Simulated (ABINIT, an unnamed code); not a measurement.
# How the form of the self-energy moves the gap of CdTe (F-43m)

Wanted: the gap of CdTe (F-43m) under several approximations, with cost.

Main program and level: ABINIT 10.8.3; PBE and many-body steps on it, plane waves.

**What was measured.**

- Gap 1.32 ± 0.02 eV: direct optical gap from Tauc analysis, 2.5 h deposition; UV-vis diffuse reflectance; film (electrodeposited 2.5 h on FTO, nearly stoichiometric) (“Electrodeposition of CdTe Thin Films for Solar Energy Water Splitting”, 2020, pmc:7177234).

- Gap 1.592 eV: near-band-edge L1 bound-exciton energy extrapolated to 0 K (Varshni), slightly below the true gap; temperature-dependent photoluminescence; 0 K; bulk crystal (vertical Bridgman single crystal) (“Photoluminescence characteristics of Cd1-xMnxTe single crystals grown by the vertical Bridgman method”, 2012, pmc:3275455).

- Gap 1.48 ± 0.02 eV: direct optical gap from Tauc analysis, 1.5 h deposition; UV-vis diffuse reflectance; film (electrodeposited 1.5 h on FTO, Te-rich) (“Electrodeposition of CdTe Thin Films for Solar Energy Water Splitting”, 2020, pmc:7177234).

### Step 1. The structure

Symmetry: F-43m, No. 216, cubic system. Conventional cell: a = 6.480 Å, b = 6.480 Å, c = 6.480 Å, α = 90.00°, β = 90.00°, γ = 90.00°. Nearest to Cd lie 4 Te at 2.81 Å. Te has 4 Cd at 2.81 Å nearest. Farther neighbours and most contacts between anions are not listed.

The cell and positions come from the Crystallography Open Database and are kept as given unless a step says otherwise. Spin-orbit coupling is left out unless a step names it.

### Step 2. Empty states on the mesh, 4×4×4 mesh, 694 bands

This step: ABINIT 10.8.3; DFT, PBE, plane waves, norm-conserving pseudopotentials.

The sums over transitions need many empty states on a uniform mesh; this step solves for them.

The input, run.abi:

```
acell 3*1.0 Angstrom
rprim 
  0.000000000000 3.240000000000 3.240000000000
  3.240000000000 0.000000000000 3.240000000000
  3.240000000000 3.240000000000 0.000000000000
ntypat 2
znucl 48 52
natom 2
typat 1 2
xred 
  0.000000000000 0.000000000000 0.000000000000
  0.250000000000 0.250000000000 0.250000000000
pp_dirpath "pseudos"
pseudos "Cd.upf, Te.upf"
ecut 47
ngkpt 4 4 4
nshiftk 1
shiftk 0 0 0
kptopt 1
chksymbreak 0
iscf -2
irdden 1
istwfk *1
nband 694
nbdbuf 62
tolwfr 1e-09
nstep 60
prtvol 0
indata_prefix "in"
outdata_prefix "out"
tmpdata_prefix "tmp"
```

Started as:

```sh
$ OMP_NUM_THREADS=1 mpirun -n 8 abinit run.abi > log
```

Numbers of over 12 decimals in the logs are rounded to 6 here.

The program printed:

```text
.Version 10.8.3 of ABINIT. v10.8.2 released Aug 2026.

 Symmetries : space group F-4 3 m (#216); Bravais cF (face-center cubic)
[... echo of the input left out ...]
== DATASET  1 ==================================================================
-   mpi_nproc: 8, omp_nthreads: 1 (-1 if OMP is not activated)

--- !DatasetInfo
iteration_state: {dtset: 1, }
dimensions: {natom: 2, nkpt: 8, mband: 694, nsppol: 1, nspinor: 1, nspden: 1, mpw: 7120, }
cutoff_energies: {ecut:  47.0, pawecutdg:  -1.0, }
[...]
9.56038    9.56819    9.56846    9.56898    9.57715    9.57767    9.57895    9.58499
   9.58732    9.60717    9.60827    9.61264    9.63958    9.64062    9.64321    9.64627
   9.65913    9.66479    9.66995    9.67269    9.68056    9.68889
 prteigrs : prtvol=0 or 1, do not print more k-points.

== END DATASET(S) ==============================================================
================================================================================

 -outvars: echo values of variables after computation  --------
            nband         694
             nkpt           8
          spgroup         216
 [... the other variables as echoed above ...]

 Calculation completed.
```

The job ended after 21 min (8 MPI ranks of AMD EPYC 7R43, shared host; peak memory 1.5 GiB; 2.8 h of CPU time).

This step gave:

```yaml
gap: 0.7704 eV
k_of_the_valence_top: 0, 0, 0
k_of_the_conduction_bottom: 0, 0, 0
least_direct_gap: 0.7704 eV
k_points_computed: 8
lowest_point_of_the_top_converged_band_above_the_valence_top: 238.0583 eV
```

On this mesh the gap is 0.770 eV.

The density comes from a self-consistent run that is not shown.

### Step 3. Screening, 4×4×4 mesh, 271 bands, screening to 212.2 eV

The RPA dielectric matrix is built and inverted for each q.

This step: RPA screening on PBE, plane waves, norm-conserving pseudopotentials.

run.abi: that of step 2 with these lines changed.

```diff
@@ -20,10 +20,11 @@
 chksymbreak 0
-iscf -2
-irdden 1
 istwfk *1
-nband 694
-nbdbuf 62
-tolwfr 1e-09
-nstep 60
-prtvol 0
+occopt 1
+irdwfk 1
+optdriver 3
+nband 271
+ecuteps 7.8
+inclvkb 2
+awtr 1
+symchi 1
 indata_prefix "in"
```

The program printed:

```text
.Version 10.8.3 of ABINIT. v10.8.2 released Aug 2026.

 Symmetries : space group F-4 3 m (#216); Bravais cF (face-center cubic)
[... echo of the input left out ...]
== DATASET  1 ==================================================================
-   mpi_nproc: 8, omp_nthreads: 1 (-1 if OMP is not activated)

--- !DatasetInfo
iteration_state: {dtset: 1, }
dimensions: {natom: 2, nkpt: 8, mband: 271, nsppol: 1, nspinor: 1, nspden: 1, mpw: 7120, }
cutoff_energies: {ecut:  47.0, pawecutdg:  -1.0, }
electrons: {nelect:   4.40000000E+01, charge:   0.00000000E+00, occopt:   1.00000000E+00, tsmear:   1.00000000E-02, }

 SCREENING: Calculation of the susceptibility and dielectric matrices

 Based on a program developped by R.W. Godby, V. Olevano, G. Onida, and L. Reining.
 Incorporated in ABINIT by V. Olevano, G.-M. Rignanese, and M. Torrent.
.Using double precision arithmetic ; gwpc =  8

[... cell and pseudopotentials left out ...]
--------------------------------------------------------------------------------

 ==== K-mesh for the wavefunctions ====
 Number of points in the irreducible wedge :     8
[... list of points left out ...]
 Together with 24 symmetry operations and time-reversal symmetry
 yields    64 points in the full Brillouin Zone.

 ==== Q-mesh for the screening function ====
 Number of points in the irreducible wedge :     8
[... list of points left out ...]
 Together with 24 symmetry operations and time-reversal symmetry
 yields    64 points in the full Brillouin Zone.

 setmesh: FFT mesh size selected  =    40x   40x   40
          total number of points  =        64000

 vcoul_init : cutoff-mode = AUXILIARY_FUNCTION
 q-points for optical limit:   1
     1)      0.000010    0.000020    0.000030

- screening: taking advantage of time-reversal symmetry
- Maximum band index for partially occupied states nbvw = 22
- Remaining bands to be divided among processors   nbcw = 249
- Number of bands treated by each node ~31

 Number of electrons calculated from density =   44.0000; Expected =   44.0000
 average of density, n =  0.095850
 r_s =    1.3555
 omega_plasma =   29.8642 [eV]

 calculating chi0 at frequencies [eV] :
  1    0.000000E+00    0.000000E+00
  2    0.000000E+00    2.986422E+01

--------------------------------------------------------------------------------
  q-point number  1        q = ( 0.000000, 0.000000, 0.000000) [r.l.u.]
--------------------------------------------------------------------------------
[... chi0 elements left out ...]
 For q-point:  0.000010 0.000020 0.000030
  dielectric constant =  25.8078
  dielectric constant without local fields =  27.0572

  Average fulfillment of the sum rule on Im[epsilon] for q-point    1 :     75.61  [%]
[... wings left out ...]
  q-point number  2        q = ( 0.250000, 0.000000, 0.000000) [r.l.u.]
--------------------------------------------------------------------------------
[... chi0 elements left out ...]
  Average fulfillment of the sum rule on Im[epsilon] for q-point    2 :     82.59  [%]

 [... 6 further q-points ...]
```

Wall time 13 min (8 MPI ranks); peak memory 4.9 GiB.

This step gave:

- ε∞ with local fields, on this mesh, along the program's q direction: 25.81
- the same without local fields: 27.06
- plasma frequency: 29.86 eV
- plane waves in the screening matrix: 531

Local fields lower ε∞ by 5 %.

### Step 4. G0W0, Godby-Needs plasmon pole

The self-energy is evaluated for the states that the input lists, and the levels follow from it, in one-shot runs by the linearised quasiparticle equation.

This step: G0W0 on PBE, plane waves, norm-conserving pseudopotentials.

run.abi: that of step 3 with these lines changed.

```diff
@@ -23,8 +23,15 @@
 irdwfk 1
-optdriver 3
+optdriver 4
 nband 271
+gwcalctyp 0
+ecutsigx 47
+symsigma 1
+nkptgw 1
+kptgw 
+  0.0000000000 0.0000000000 0.0000000000
+bdgw 
+  20 26
 ecuteps 7.8
-inclvkb 2
-awtr 1
-symchi 1
+irdscr 1
+ppmodel 1
 indata_prefix "in"
```

The program printed:

```text
.Version 10.8.3 of ABINIT. v10.8.2 released Aug 2026.

 Symmetries : space group F-4 3 m (#216); Bravais cF (face-center cubic)
[... echo of the input left out ...]
== DATASET  1 ==================================================================
-   mpi_nproc: 8, omp_nthreads: 1 (-1 if OMP is not activated)

--- !DatasetInfo
iteration_state: {dtset: 1, }
dimensions: {natom: 2, nkpt: 8, mband: 271, nsppol: 1, nspinor: 1, nspden: 1, mpw: 7120, }
cutoff_energies: {ecut:  47.0, pawecutdg:  -1.0, }
electrons: {nelect:   4.40000000E+01, charge:   0.00000000E+00, occopt:   1.00000000E+00, tsmear:   1.00000000E-02, }

 SIGMA: Calculation of the GW corrections

 Based on a program developped by R.W. Godby, V. Olevano, G. Onida, and L. Reining.
 Incorporated in ABINIT by V. Olevano, G.-M. Rignanese, and M. Torrent.
.Using double precision arithmetic ; gwpc =  8

[... cell and pseudopotentials left out ...]
--------------------------------------------------------------------------------

 ==== K-mesh for the wavefunctions ====
 Number of points in the irreducible wedge :     8
[... list of points left out ...]
 Together with 24 symmetry operations and time-reversal symmetry
 yields    64 points in the full Brillouin Zone.

 ==== Q-mesh for screening function ====
 Number of points in the irreducible wedge :     8
[... list of points left out ...]
 Together with 24 symmetry operations and time-reversal symmetry
 yields    64 points in the full Brillouin Zone.

 vcoul_init : cutoff-mode = AUXILIARY_FUNCTION
 q-points for optical limit:   1
     1)      0.000010    0.000020    0.000030
 setmesh: FFT mesh size selected  =    54x   54x   54
          total number of points  =       157464

 Number of electrons calculated from density =   44.0000; Expected =   44.0000
 average of density, n =  0.095850
 r_s =    1.3555
 omega_plasma =   29.8642 [eV]

 === KS Band Gaps ===
  >>>> For spin  1
   Minimum direct gap =   0.7703 [eV], located at k-point      :   0.0000  0.0000  0.0000
   Fundamental gap    =   0.7703 [eV], Top of valence bands at :   0.0000  0.0000  0.0000
                                       Bottom of conduction at :   0.0000  0.0000  0.0000
 SIGMA fundamental parameters:
 PLASMON POLE MODEL  1
 number of plane-waves for SigmaX                 7119
 number of plane-waves for SigmaC and W            531
 number of plane-waves for wavefunctions          7119
 number of bands                                   271
 number of independent spin polarizations            1
 number of spinorial components                      1
 number of k-points in IBZ                           8
 number of q-points in IBZ                           8
 number of symmetry operations                      24
 number of k-points in BZ                           64
 number of q-points in BZ                           64
 number of frequencies for dSigma/dE                 9
 frequency step for dSigma/dE [eV]                0.25
 number of omega for Sigma on real axis              0
 max omega for Sigma on real axis  [eV]           0.00
 zcut for avoiding poles [eV]                     0.10

 EPSILON^-1 parameters (SCR file):
 dimension of the eps^-1 matrix on file            531
 dimension of the eps^-1 matrix used               531
 number of plane-waves for wavefunctions          7119
 number of bands                                   271
 number of q-points in IBZ                           8
 number of frequencies                               2
 number of real frequencies                          1
 number of imag frequencies                          1

 matrix elements of self-energy operator (all in [eV])

 Perturbative Calculation

--- !SelfEnergy_ee
iteration_state: {dtset: 1, }
kpoint     : [   0.000,    0.000,    0.000, ]
spin       : 1
KS_gap     :    0.770
QP_gap     :    1.548
Delta_QP_KS:    0.777
data: !SigmaeeData |
     Band     E0 <VxcDFT>   SigX SigC(E0)      Z dSigC/dE  Sig(E)    E-E0       E
       20   5.394 -14.421 -16.441   1.149   0.798  -0.253 -15.116  -0.695   4.699
       21   5.394 -14.421 -16.441   1.149   0.798  -0.253 -15.116  -0.695   4.699
       22   5.394 -14.421 -16.441   1.149   0.798  -0.253 -15.116  -0.695   4.699
       23   6.164 -11.984  -8.100  -3.782   0.811  -0.234 -11.901   0.082   6.246
       24  10.016 -10.133  -5.910  -4.186   0.803  -0.245 -10.103   0.030  10.046
       25  10.016 -10.133  -5.910  -4.186   0.803  -0.245 -10.103   0.030  10.046
       26  10.016 -10.133  -5.910  -4.186   0.803  -0.245 -10.103   0.030  10.046

== END DATASET(S) ==============================================================
================================================================================

 -outvars: echo values of variables after computation  --------
           etotal      0.0000000000E+00
            nband         271
             nkpt           8
          spgroup         216
 [... the other variables as echoed above ...]

 Calculation completed.
```

Run time: 53 s. Hardware: 8 MPI ranks; peak memory 4.5 GiB; 7 min of CPU time.

Numbers from this step:

```
G0W0 gap on the points computed              : 1.547 eV
starting gap on the mesh                     : 0.7704 eV
k of the valence top                         : 0, 0, 0
k of the conduction bottom                   : 0, 0, 0
Z at the valence top                         : 0.798
Z at the conduction bottom                   : 0.811
least direct G0W0 gap on the computed points : 1.547 eV
```

The gap on the mesh goes from 0.77 eV to 1.55 eV, a correction of +0.78 eV.

### Step 5. G0W0, Engel-Farid plasmon pole

run.abi: that of step 4 with these lines changed.

```diff
@@ -35,3 +35,3 @@
 irdscr 1
-ppmodel 1
+ppmodel 4
 indata_prefix "in"
```

The program printed:

```text
.Version 10.8.3 of ABINIT. v10.8.2 released Aug 2026.

 Symmetries : space group F-4 3 m (#216); Bravais cF (face-center cubic)
[... echo of the input left out ...]
== DATASET  1 ==================================================================
-   mpi_nproc: 8, omp_nthreads: 1 (-1 if OMP is not activated)

--- !DatasetInfo
iteration_state: {dtset: 1, }
dimensions: {natom: 2, nkpt: 8, mband: 271, nsppol: 1, nspinor: 1, nspden: 1, mpw: 7120, }
cutoff_energies: {ecut:  47.0, pawecutdg:  -1.0, }
electrons: {nelect:   4.40000000E+01, charge:   0.00000000E+00, occopt:   1.00000000E+00, tsmear:   1.00000000E-02, }

 SIGMA: Calculation of the GW corrections

 Based on a program developped by R.W. Godby, V. Olevano, G. Onida, and L. Reining.
 Incorporated in ABINIT by V. Olevano, G.-M. Rignanese, and M. Torrent.
.Using double precision arithmetic ; gwpc =  8

[... cell and pseudopotentials left out ...]
--------------------------------------------------------------------------------

 ==== K-mesh for the wavefunctions ====
 Number of points in the irreducible wedge :     8
[... list of points left out ...]
 Together with 24 symmetry operations and time-reversal symmetry
 yields    64 points in the full Brillouin Zone.

 ==== Q-mesh for screening function ====
 Number of points in the irreducible wedge :     8
[... list of points left out ...]
 Together with 24 symmetry operations and time-reversal symmetry
 yields    64 points in the full Brillouin Zone.

 vcoul_init : cutoff-mode = AUXILIARY_FUNCTION
 q-points for optical limit:   1
     1)      0.000010    0.000020    0.000030
 setmesh: FFT mesh size selected  =    54x   54x   54
          total number of points  =       157464

 Number of electrons calculated from density =   44.0000; Expected =   44.0000
[...]
number of q-points in BZ                           64
 number of frequencies for dSigma/dE                 9
 frequency step for dSigma/dE [eV]                0.25
 number of omega for Sigma on real axis              0
 max omega for Sigma on real axis  [eV]           0.00
 zcut for avoiding poles [eV]                     0.10

 EPSILON^-1 parameters (SCR file):
 dimension of the eps^-1 matrix on file            531
 dimension of the eps^-1 matrix used               531
 number of plane-waves for wavefunctions          7119
 number of bands                                   271
 number of q-points in IBZ                           8
 number of frequencies                               2
 number of real frequencies                          1
 number of imag frequencies                          1

 matrix elements of self-energy operator (all in [eV])

 Perturbative Calculation

--- !SelfEnergy_ee
iteration_state: {dtset: 1, }
kpoint     : [   0.000,    0.000,    0.000, ]
spin       : 1
KS_gap     :    0.770
QP_gap     :    1.447
Delta_QP_KS:    0.676
data: !SigmaeeData |
     Band     E0 <VxcDFT>   SigX SigC(E0)      Z dSigC/dE  Sig(E)    E-E0       E
       20   5.394 -14.421 -16.441   0.951   0.798  -0.254 -15.274  -0.853   4.541
       21   5.394 -14.421 -16.441   0.951   0.798  -0.254 -15.274  -0.853   4.541
       22   5.394 -14.421 -16.441   0.951   0.798  -0.254 -15.274  -0.853   4.541
       23   6.164 -11.984  -8.100  -4.101   0.814  -0.228 -12.160  -0.177   5.988
       24  10.016 -10.133  -5.910  -4.304   0.809  -0.237 -10.199  -0.065   9.950
       25  10.016 -10.133  -5.910  -4.304   0.809  -0.237 -10.199  -0.065   9.950
       26  10.016 -10.133  -5.910  -4.304   0.809  -0.237 -10.199  -0.065   9.950

== END DATASET(S) ==============================================================
================================================================================

 -outvars: echo values of variables after computation  --------
           etotal      0.0000000000E+00
            nband         271
             nkpt           8
          spgroup         216
 [... the other variables as echoed above ...]

 Calculation completed.
```

Wall time 24 s (8 MPI ranks); peak memory 3.5 GiB; 3.1 min of CPU time.

This step gave:

| Quantity | Value |
| --- | --- |
| G0W0 gap on the points computed | 1.447 eV |
| starting gap on the mesh | 0.7704 eV |
| k of the valence top | 0, 0, 0 |
| k of the conduction bottom | 0, 0, 0 |
| Z at the valence top | 0.798 |
| Z at the conduction bottom | 0.814 |
| least direct G0W0 gap on the computed points | 1.447 eV |

Against G0W0 in ABINIT (4×4×4 mesh, 271 bands, screening to 212.2 eV, Godby-Needs plasmon pole), the gap moves by −0.100 eV.

### Step 6. G0W0, Hybertsen-Louie plasmon pole

run.abi: that of step 5 with these lines changed.

```diff
@@ -35,3 +35,3 @@
 irdscr 1
-ppmodel 4
+ppmodel 2
 indata_prefix "in"
```

The program printed:

```text
.Version 10.8.3 of ABINIT. v10.8.2 released Aug 2026.

 Symmetries : space group F-4 3 m (#216); Bravais cF (face-center cubic)
[... echo of the input left out ...]
== DATASET  1 ==================================================================
-   mpi_nproc: 8, omp_nthreads: 1 (-1 if OMP is not activated)

--- !DatasetInfo
iteration_state: {dtset: 1, }
dimensions: {natom: 2, nkpt: 8, mband: 271, nsppol: 1, nspinor: 1, nspden: 1, mpw: 7120, }
cutoff_energies: {ecut:  47.0, pawecutdg:  -1.0, }
[...]
24  10.016 -10.133  -5.910  -4.578   0.871  -0.148 -10.442  -0.309   9.707
       25  10.016 -10.133  -5.910  -4.578   0.871  -0.148 -10.442  -0.309   9.707
       26  10.016 -10.133  -5.910  -4.578   0.871  -0.148 -10.442  -0.309   9.707

== END DATASET(S) ==============================================================
================================================================================

 -outvars: echo values of variables after computation  --------
           etotal      0.0000000000E+00
            nband         271
             nkpt           8
          spgroup         216
 [... the other variables as echoed above ...]

 Calculation completed.
```

The job ended after 39 s (8 MPI ranks; peak memory 4.1 GiB; 5.1 min of CPU time).

This step gave:

| Quantity | Value |
| --- | --- |
| G0W0 gap on the points computed | 1.562 eV |
| starting gap on the mesh | 0.7704 eV |
| k of the valence top | 0, 0, 0 |
| k of the conduction bottom | 0, 0, 0 |
| least direct G0W0 gap on the computed points | 1.562 eV |

Against G0W0 in ABINIT (4×4×4 mesh, 271 bands, screening to 212.2 eV, Godby-Needs plasmon pole), the gap moves by +0.015 eV.

[end of part 1 of 2]

[Paths, hosts, dates, memory and timing lines, banners, echoed tables and standing remarks are left out of the program output.]

[Logs are printed without paths, hosts, clocks, repeated set-up lines and the standing remarks that a program may print on its own settings, such as how far it seeks lower states.]

[Runs of the session that timed out or met a known fault of the program may be left out.]

[Hosts, paths, dates, database ids (printed as entryN), source tags and the programs' standing remarks are cut or masked in the printed files.]

[G0W0 gaps are taken among the corrected bands and points alone; a level outside them can change the order at an edge.]

[Where the unnamed code stands beside ABINIT at settings called matched, ABINIT's density can come from a denser mesh and the files from another edition; pairs whose starting gaps differed by over 0.03 eV were left out, so agreement reads better than it is.]
